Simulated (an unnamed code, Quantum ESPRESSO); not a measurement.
# RbCdF3 (Pm-3m): Raman and infrared activity, part 3 of 3

Aim: Raman and infrared lines of RbCdF3 (Pm-3m).

Quantum ESPRESSO 8.0 development, patched; DFT LDA, scalar-relativistic, plane waves, PseudoDojo norm-conserving pseudopotentials.

So far, mean static dielectric tensor (ions relaxed, fixed cell): step 6 (zone-centre analysis) 18.2.

## Step 10: The same in the unnamed code

A second program on the same cell, potentials, cutoff and meshes tests the implementation of the phonon response, not its convergence. Its field response is summed in its own way. Its k mesh is centred on Γ.

This step: DFT LDA, scalar-relativistic, plane waves, PseudoDojo norm-conserving pseudopotentials (unnamed code).

The input, input.yaml:

```yaml
crystal:
  lattice:
    - [4.326434614, 0.0, 0.0]
    - [0.0, 4.326434614, 0.0]
    - [0.0, 0.0, 4.326434614]
  atoms:
    - { symbol: Rb, position: [0.0, 0.0, 0.0] }
    - { symbol: Cd, position: [0.5, 0.5, 0.5] }
    - { symbol: F, position: [0.0, 0.5, 0.5] }
    - { symbol: F, position: [0.5, 0.0, 0.5] }
    - { symbol: F, position: [0.5, 0.5, 0.0] }
kpoints:
  mp_grid: { grid: [4, 4, 4] }
hamiltonian:
  xc: lda
  pseudopotentials: { kind: nc, accuracy: standard }
scf:
  occupations: { method: fixed }
output:
  eigenvalues: true
basis:
  ecutwfc: 1278.935
phonons:
  method: dfpt
  dielectric: true
  rigid_motions: translations
  raman: true
```

Command:

```
dft run input.yaml --threads 8 --pin off --max-ram 16384MiB --backend cpu --events-out ev --progress --plain --runs-dir out
```

Log:

```text
Warning: basis.ecutwfc = 1278.935 eV is below the records' recommended 1387.780699 eV, and the density's cutoff is lower with it unless basis.ecutrho_ratio is high enough to keep the records' density cutoff: compare with a run at a higher cutoff
Engine: dft, aarch64-unknown-linux-gnu
Pseudopotentials: kind: nc
Pseudopotential: Rb, nc, valence charge 9, recommended cutoff 571.439111 eV (normal), Rb.nc.paw (PseudoDojo's, or run here from an input of PseudoDojo's; its table is named by hamiltonian.pseudopotentials.accuracy)
Pseudopotential: Cd, nc, valence charge 20, recommended cutoff 1387.780699 eV (normal), Cd.nc.paw (PseudoDojo's, or run here from an input of PseudoDojo's; its table is named by hamiltonian.pseudopotentials.accuracy)
Pseudopotential: F, nc, valence charge 7, recommended cutoff 1142.878222 eV (normal), F.nc.paw (PseudoDojo's, or run here from an input of PseudoDojo's; its table is named by hamiltonian.pseudopotentials.accuracy)
Functional definition: SPW92
  exchange = slater_x
  correlation = pw_c
Crystal: 5 atoms, lattice volume = 80.982 Å³
Basis set: ecut = 1278.935 eV, 8385 PW (Γ), exchange–correlation on 108×108×108 points (8 copies of the dense FFT grid, shifted against one another)
Bands: 30, of which v1, the nominal top of the filled ones, is band 25 counted from 1 (24 counted from 0)
Symmetry: 48 space group operations
k-points: 30 of 64 (irreducible under 2 space group operations, time reversal used)
Non-local potential: Rb, projectors of the file, l = 0: 2, l = 1: 2, l = 2: 2
Non-local potential: Cd, projectors of the file, l = 0: 2, l = 1: 2, l = 2: 2
Non-local potential: F, projectors of the file, l = 0: 2, l = 1: 2, l = 2: 1
Initial density: superposition of atomic densities (chi_scale 0.1, normalization cell, long waves kept (reshape's long-wave potential 0.00 eV rms))
Initial wavefunctions: pseudopotential atomic-orbital guess
Functional: x = slater, c = lda
SCF iter   1: F=—  HF=-7528.300784 eV  |F-HF|=—  |Δ(HF+E_count)|=         —  Δρ=2.12e-1  dr2=2.93e1  ethr=3.10e-3  ⟨swp⟩=5.1  Hψ=3959  notcnv=0  defer=70
preconditioner: auto → Resta (q_TF=auto, 2.518 Å⁻¹)  ε∞=4.0  [insulator: Δε(μ)=1.132 eV  Ē_g=15.037 eV  n_scr=26 (ndim 8)  ℏωp=26.1 eV  f_vac=0.027  ε∞_Penn≈4.0]
SCF iter   2: F=—  HF=-7519.679466 eV  |F-HF|=—  |Δ(HF+E_count)|=    8.62e0  Δρ=5.62e-2  dr2=1.65e0  ethr=3.10e-3  ⟨swp⟩=4.6  Hψ=2650  notcnv=0  defer=78
SCF iter   3: F=—  HF=-7519.126993 eV  |F-HF|=—  |Δ(HF+E_count)|=   5.52e-1  Δρ=2.12e-2  dr2=3.73e-1  ethr=3.10e-3  ⟨swp⟩=3.0  Hψ=1806  notcnv=0  defer=83
SCF iter   4: F=—  HF=-7518.988741 eV  |F-HF|=—  |Δ(HF+E_count)|=   1.38e-1  Δρ=1.10e-2  dr2=1.12e-1  ethr=7.45e-4  ⟨swp⟩=2.6  Hψ=1602  notcnv=0  defer=83
SCF iter   5: F=—  HF=-7518.942023 eV  |F-HF|=—  |Δ(HF+E_count)|=   4.67e-2  Δρ=2.24e-3  dr2=6.12e-3  ethr=2.25e-4  ⟨swp⟩=2.7  Hψ=1801  notcnv=0  defer=83
SCF iter   6: F=—  HF=-7518.939831 eV  |F-HF|=—  |Δ(HF+E_count)|=   2.19e-3  Δρ=6.30e-4  dr2=2.28e-4  ethr=1.22e-5  ⟨swp⟩=2.7  Hψ=1720  notcnv=0  defer=83
SCF iter   7: F=—  HF=-7518.939764 eV  |F-HF|=—  |Δ(HF+E_count)|=   6.65e-5  Δρ=5.46e-5  dr2=3.79e-6  ethr=4.55e-7  ⟨swp⟩=2.2  Hψ=1531  notcnv=0  defer=83
SCF iter   8: F=—  HF=-7518.940165 eV  |F-HF|=—  |Δ(HF+E_count)|=   4.00e-4  Δρ=2.17e-5  dr2=2.87e-7  ethr=7.59e-9  ⟨swp⟩=2.3  Hψ=1622  notcnv=0  defer=75
SCF iter   9: F=—  HF=-7518.940164 eV  |F-HF|=—  |Δ(HF+E_count)|=   7.01e-8  Δρ=2.15e-6  dr2=4.36e-9  ethr=5.74e-10  ⟨swp⟩=2.0  Hψ=1380  notcnv=0  defer=75
SCF iter  10: F=—  HF=-7518.940164 eV  |F-HF|=—  |Δ(HF+E_count)|=  8.70e-10  Δρ=8.45e-7  dr2=2.31e-10  ethr=8.72e-12  ⟨swp⟩=2.0  Hψ=1558  notcnv=0  defer=75
SCF iter  11: F=-7518.940164 eV  HF=-7518.940164 eV  |F-HF|=2.73e-12  |Δ(HF+E_count)|=  3.73e-11  Δρ=8.39e-8  dr2=4.84e-12  ethr=1.00e-12  ⟨swp⟩=14.7  Hψ=6940  notcnv=0
SCF 1 converged in 11 iterations: F = -7518.940164 eV  dr2 = 4.84e-12
DFPT response loops at Γ: preconditioner auto → none (the input reference at scf.mixing.eps_inf says where Resta's filter doesn't serve); β = 0.50; Broyden in place of MSR1
── the response to a field inside a basis, on 6×6×6 k-points: an SCF that follows is theirs, and a resumed run solves both again ──
Bands: 26, of which v1, the nominal top of the filled ones, is band 25 counted from 1 (24 counted from 0)
k-points: 10 of 216
Initial density: handed on by an earlier stage of this run
Initial wavefunctions: pseudopotential atomic-orbital guess (no wavefunctions were taken with the density)
Eigensolver: Dense (10 Hₖ)
SCF iter   1: F=—  HF=-7518.915063 eV  |F-HF|=—  |Δ(HF+E_count)|=         —  Δρ=3.76e-4  dr2=1.16e-5  ethr=1.00e-1
preconditioner: auto → Resta (q_TF=auto, 2.518 Å⁻¹)  ε∞=5.1  [insulator: Δε(μ)=3.531 eV  Ē_g=13.225 eV  n_scr=26 (ndim 8)  ℏωp=26.7 eV  f_vac=0.069  ε∞_Penn≈5.1]
SCF iter   2: F=—  HF=-7518.915067 eV  |F-HF|=—  |Δ(HF+E_count)|=   4.11e-6  Δρ=1.81e-4  dr2=2.38e-6  ethr=2.32e-8
SCF iter   3: F=—  HF=-7518.915069 eV  |F-HF|=—  |Δ(HF+E_count)|=   2.09e-6  Δρ=3.12e-5  dr2=1.23e-7  ethr=4.76e-9
SCF iter   4: F=—  HF=-7518.915069 eV  |F-HF|=—  |Δ(HF+E_count)|=   5.95e-8  Δρ=4.49e-6  dr2=1.23e-8  ethr=2.45e-10
SCF iter   5: F=—  HF=-7518.915069 eV  |F-HF|=—  |Δ(HF+E_count)|=   2.59e-9  Δρ=2.33e-6  dr2=1.73e-9  ethr=2.45e-11
SCF iter   6: F=—  HF=-7518.915069 eV  |F-HF|=—  |Δ(HF+E_count)|=  1.28e-10  Δρ=2.40e-7  dr2=1.02e-10  ethr=3.46e-12
SCF iter   7: F=-7518.915069 eV  HF=-7518.915069 eV  |F-HF|=9.09e-13  |Δ(HF+E_count)|=  2.91e-11  Δρ=4.90e-8  dr2=2.70e-12  ethr=1.00e-12
SCF 1 converged in 7 iterations: F = -7518.915069 eV  dr2 = 2.70e-12
DFPT response loops at Γ: mixed as the last ones told, above
DFPT response loops at Γ: mixed as the last ones told, above
SCF converged after 11 iterations
Free energy (F): -7518.940164 eV
Harris-Foulkes:  -7518.940164 eV  (|F-HF|=2.73e-12)
Internal energy: -7518.940164 eV  (E = F + TS)
E sigma→0 (E₀):  -7518.940164 eV
Fermi energy:    5.083524 eV
--- Per-component energies (eV) ---
  E_band       = -619.819352
  E_kinetic    = 3195.470090
  E_local      = -7639.621693  (includes V_loc(G=0)·N_el)
  E_nonlocal   = -151.790201
  E_hartree    = 2597.858433
  E_xc         = -1289.667833
  E_vxc        = -1219.594382  (∫ρ·V_xc dr)
  E_ewald      = -4231.188961
  E_smearing   = -0.000000  (= −TS)
  E_closure    = 0.000000  (closes the sum)
  Σ components = -7518.940164   (vs F -7518.940164, Δ=0.00e0)
--- Band table (eV; the first three rows and the last of 30) ---
  k-point 0: bands = [... 21 lower, 2.9668, 3.1392, 3.1392, 3.1392, 8.0650, 12.7578, 12.7578, 13.9778, ... 1 higher]
  k-point 1: bands = [... 21 lower, 2.9812, 3.0566, 3.1939, 3.1939, 9.1313, 12.9664, 13.1855, 14.4423, ... 1 higher]
  k-point 2: bands = [... 21 lower, 2.9491, 3.2921, 3.3022, 3.3022, 10.8265, 12.0174, 13.6619, 15.0488, ... 1 higher]
  k-point 29: bands = [... 21 lower, 3.4312, 3.4312, 5.0835, 5.0835, 12.3715, 12.3715, 12.3715, 13.9205, ... 1 higher]
--- Phonons (Γ-DFPT): 4 representative perturbations + reference, on 30 of 64 k-points (Σ response iterations 13) ---
  k mesh reduced under 2 symmetry operations, with k and −k counted as one. Each operation leaves every solved perturbation unchanged. A smaller set is not considered because the run solves the response to a homogeneous field
  ASR residual: 3.184e-4 → 0.000e0 eV/Å²; symmetrization residual: 1.108e-5 eV/Å²
  ASR residual per site (eV/Å²): 1.82e-5 3.18e-4 6.89e-5 6.89e-5 6.89e-5
  Γ frequencies (cm⁻¹): 0.00 0.00 0.00 59.37 59.37 59.37 63.07 63.07 63.07 115.23 115.23 115.23 454.24 454.24 454.24
  ε∞ (high-frequency dielectric tensor):
        2.524589     0.000000     0.000000
        0.000000     2.524589     0.000000
        0.000000     0.000000     2.524589
  ε⁰ (static dielectric tensor: ions relaxed, cell fixed):
       18.131950    -0.000000    -0.000000
       -0.000000    18.131950    -0.000000
       -0.000000    -0.000000    18.131950
  ε⁰ − ε∞ (ionic part):
       15.607361    -0.000000    -0.000000
       -0.000000    15.607361    -0.000000
       -0.000000    -0.000000    15.607361
  softest optical mode at Γ: 59.37 cm⁻¹; the repairs (sum rule, projections) moved no ω² at Γ by more than (1.83 cm⁻¹)²
  Born effective charges Z* (e; rows j = field, columns β = displacement):
    site 0:
         1.24708    0.00000    0.00000
         0.00000    1.24708    0.00000
         0.00000    0.00000    1.24708
    site 1:
         2.34930    0.00000    0.00000
        -0.00000    2.34930    0.00000
         0.00000    0.00000    2.34930
    site 2:
        -1.74964    0.00000    0.00000
        -0.00000   -0.92337    0.00000
        -0.00000    0.00000   -0.92337
    site 3:
        -0.92337    0.00000   -0.00000
        -0.00000   -1.74964    0.00000
         0.00000    0.00000   -0.92337
    site 4:
        -0.92337   -0.00000    0.00000
         0.00000   -0.92337    0.00000
        -0.00000    0.00000   -1.74964
  Z* charge neutrality: 7.282e-4 e pre-enforcement
  solved inside a basis spanned on kpoints, on 6×6×6 k-points: ε∞ is read to err by 4.9e-3, Z* by 2.3e-2 e (field_mesh: kpoints solves on kpoints); Z* is corrected for what the basis lacks
  Raman tensors (in the event stream and the table raman_tensors.tsv): an entry may err by 8.7e-4 Å², one of the second-order susceptibility by 7.1e-20 pm/V (basis, points and sum rule); their sum over the sites missed zero by 8.080e-21 Å² ahead of its enforcement
  optical modes at Γ without the LO–TO term, one row a degenerate level:
      ω (cm⁻¹)  modes    IR ((D/Å)²/amu)  static Raman (Å⁴/amu)  depolarisation
         59.37      3             4.6353                 0.0000               —
         63.07      3             0.0000                 0.0000               —
        115.23      3             5.3703                 0.0000               —
        454.24      3            12.0165                 0.0000               —
  optical modes at Γ + LO–TO along q̂ = [1.0000, 0.0000, 0.0000]:
      ω (cm⁻¹)  modes    IR ((D/Å)²/amu)  static Raman (Å⁴/amu)  depolarisation
         59.37      2             3.0902                 0.0000               —
         63.07      3             0.0000                 0.0000               —
         85.21      1             0.0573                 0.0000               —
        115.23      2             3.5802                 0.0000               —
        193.53      1             2.0218                 0.0000               —
        454.24      2             8.0110                 0.0000               —
        504.97      1             5.2616                 0.0000               —
  optical modes at Γ + LO–TO along q̂ = [0.0000, 1.0000, 0.0000]:
      ω (cm⁻¹)  modes    IR ((D/Å)²/amu)  static Raman (Å⁴/amu)  depolarisation
         59.37      2             3.0902                 0.0000               —
         63.07      3             0.0000                 0.0000               —
         85.21      1             0.0573                 0.0000               —
        115.23      2             3.5802                 0.0000               —
        193.53      1             2.0218                 0.0000               —
        454.24      2             8.0110                 0.0000               —
        504.97      1             5.2616                 0.0000               —
  optical modes at Γ + LO–TO along q̂ = [0.0000, 0.0000, 1.0000]:
      ω (cm⁻¹)  modes    IR ((D/Å)²/amu)  static Raman (Å⁴/amu)  depolarisation
         59.37      2             3.0902                 0.0000               —
         63.07      3             0.0000                 0.0000               —
         85.21      1             0.0573                 0.0000               —
        115.23      2             3.5802                 0.0000               —
        193.53      1             2.0218                 0.0000               —
        454.24      2             8.0110                 0.0000               —
        504.97      1             5.2616                 0.0000               —
```

Wall time 2.3 min (8 threads of Arm Neoverse V2, shared host); peak memory 3.3 GiB.

Numbers from this step:

```
gap on the k-mesh                                : 2.981 eV
sum-rule residual before enforcement             : 3.18e-4 eV/Å²
miss of the charge sum rule                      : 7.28e-4 e
estimated error of the dielectric tensor         : 0.004934
estimated error of the Born charges              : 0.02266 e
lowest optical zone-centre mode                  : 59.37 cm⁻¹
largest Born charge in size (third of the trace) : 2.349 e
mean static dielectric constant                  : 18.13
```

Transverse modes. Lines of the infrared spectrum (strongest = 100):

| position (cm⁻¹) | label | IR intensity ((D/Å)²/amu), degenerate modes summed, relative |
| --- | --- | --- |
| 59 | T1u | 39 |
| 63 | T2u | 0.0 |
| 115 | T1u | 45 |
| 454 | T1u | 100 |

## Step 11: The two compared: QE PseudoDojo and the unnamed code, PseudoDojo

Numbers from this step:

| Quantity | Value |
| --- | --- |
| root-mean-square difference | 0.16 cm⁻¹ |
| largest difference | 0.26 cm⁻¹ |

The 12 of 12 modes that differ most. Frequencies side by side:

```csv
q (reciprocal lattice),mode,QE PseudoDojo (cm⁻¹),"unnamed code, PseudoDojo (cm⁻¹)"
0 0 0,4,59.29,59.37
0 0 0,5,59.29,59.37
0 0 0,6,59.29,59.37
0 0 0,7,62.81,63.07
0 0 0,8,62.81,63.07
0 0 0,9,62.81,63.07
0 0 0,10,115.1,115.2
0 0 0,11,115.1,115.2
0 0 0,12,115.1,115.2
0 0 0,13,454.2,454.2
0 0 0,14,454.2,454.2
0 0 0,15,454.2,454.2
```

The two runs side by side. Further quantities:

```
                                                                               quantity  QE PseudoDojo  unnamed, PseudoDojo
                                                                                mean ε∞          2.525               2.525
largest Born charge in size (e; the first before, the second after the charge sum rule)           2.35               2.349
                                                       summed IR intensity ((D/Å)²/amu)          22.03               22.02
```

At the zone centre the largest difference (acoustic modes at Γ apart) is 0.06 % of the highest mode.

## Step 12: Summary of results

```json
{
  "space group after relaxation": "Pm-3m",
  "volume per atom": "16.2 Å³",
  "gap on the k-mesh": "2.98 eV",
  "highest optical zone-centre mode (no LO-TO term)": "454.2 cm⁻¹",
  "lowest optical zone-centre mode": "59.3 cm⁻¹",
  "highest mode moved by the LO-TO term": "505.0 cm⁻¹",
  "mean high-frequency dielectric constant": "2.53",
  "largest Born charge in size (third of the trace)": "2.35 e",
  "mean static dielectric constant": "18.2",
  "imaginary optical modes at the zone centre (no q mesh in this session)": "none",
  "largest difference from the unnamed code, PseudoDojo": "0.26 cm⁻¹"
}
```

In words: No mode is Raman active in this structure; the strongest infrared line lies at 454 cm⁻¹. At the LDA level the optical modes of RbCdF3 (Pm-3m) at the zone centre (no LO-TO term) run from 59 to 454 cm⁻¹. Along the directions run, the highest mode that the macroscopic field moves lies at 505 cm⁻¹. Lattice motion raises the mean dielectric constant from 2.525 to 18.18. Of the 12 optical modes, 9 are infrared active alone and 3 are silent. QE PseudoDojo and the unnamed code, PseudoDojo agree to 0.26 cm⁻¹ (0.06 % of the highest mode compared) on all solved modes but the acoustic ones at Γ, without the LO-TO term. These are harmonic frequencies at zero temperature: anharmonic shifts and linewidths and thermal expansion are left out. The relaxation ran at 94 Ry, under the 102 Ry recommended for these files; the stress of so short a basis can leave the cell about one per cent too small. The unnamed code warns that the cutoff lies 8 % under the one recommended for these files; agreement at one cutoff is not convergence. The build is a development version in which the Raman tensors of release 7.5 are mended; dynmat.x leaves out the electro-optic term of LO lines. The structure comes from a database and need not be the phase that is stable at ambient conditions.

[Host names and launcher messages were left out of these logs when they were recorded.]

[Logs are printed without paths, hosts, clocks, repeated set-up lines and the standing remarks that a program may print on its own settings, such as how far it seeks lower states.]

[Hosts, paths, dates, database ids (printed as entryN), source tags and the programs' standing remarks are cut or masked in the printed files.]
